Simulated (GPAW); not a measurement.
Entries from a set of simulations; values are calculated unless marked as measured.

## How BN absorbs and reflects light

The structure is hexagonal, space group P6_3/mmc (No. 194). Conventional cell: a = 2.498 Å, b = 2.498 Å, c = 6.636 Å, α = 90.00°, β = 90.00°, γ = 120.00°. Nearest to N lie 3 B at 1.44 Å. Nearest to B lie 3 N at 1.44 Å. Farther neighbours and most contacts between anions are not listed.

```xyz
4
Lattice="2.4982 0.0000 0.0000 -1.2491 2.1635 0.0000 0.0000 0.0000 6.6357" Properties=species:S:1:pos:R:3 pbc="T T T"
N     1.2491    0.7212    1.6589
N     0.0000    1.4424    4.9768
B     1.2491    0.7212    4.9768
B     0.0000    1.4424    1.6589
```

```
method                                                                                           : DFT, PBE, plane-wave PAW (GPAW data sets), scalar-relativistic, RPA, optical limit
program                                                                                          : GPAW 26.7.0
settings                                                                                         : response mesh 15×15×5, line width 0.15 eV, local field cutoff 50 eV, cutoff 500 eV, RPA kernel
cost                                                                                             : 1 run, 5.7 s in all on 1 thread of AMD EPYC 9R14 (Zen 4), shared host (the runs of this entry)
notes                                                                                            : The database entry behind the starting cell differs from later determinations by our own check (about 0.3 % short, minor phase). Excitons and phonon-assisted transitions are missing; PBE gaps are as a rule too small, which pulls the onset down and ε∞ up.
electronic dielectric constant ε∞, mean over x, y and z (by symmetry where fewer were run) (RPA) : 3.93
main peak of Im epsilon, first axis                                                              : 5.88 eV
centre of weight of the strongest loss peak in the window, first axis                            : 8.03 eV
```

At this level (PBE, RPA) BN has a mean ε∞ = 3.93 and n = 2.16 at 1550 nm (E ∥ x), and Im ε peaks at 5.9 eV (E ∥ x). Local fields change the static value along x from 4.85 to 4.62 (-5 %).

[Machine, clock and banner lines and Python warnings are left out of the logs.]

[Logs are printed without paths, hosts, clocks, repeated set-up lines and the standing remarks that a program may print on its own settings, such as how far it seeks lower states.]

[Hosts, paths, dates, database ids (printed as entryN), source tags and the programs' standing remarks are cut or masked in the printed files.]
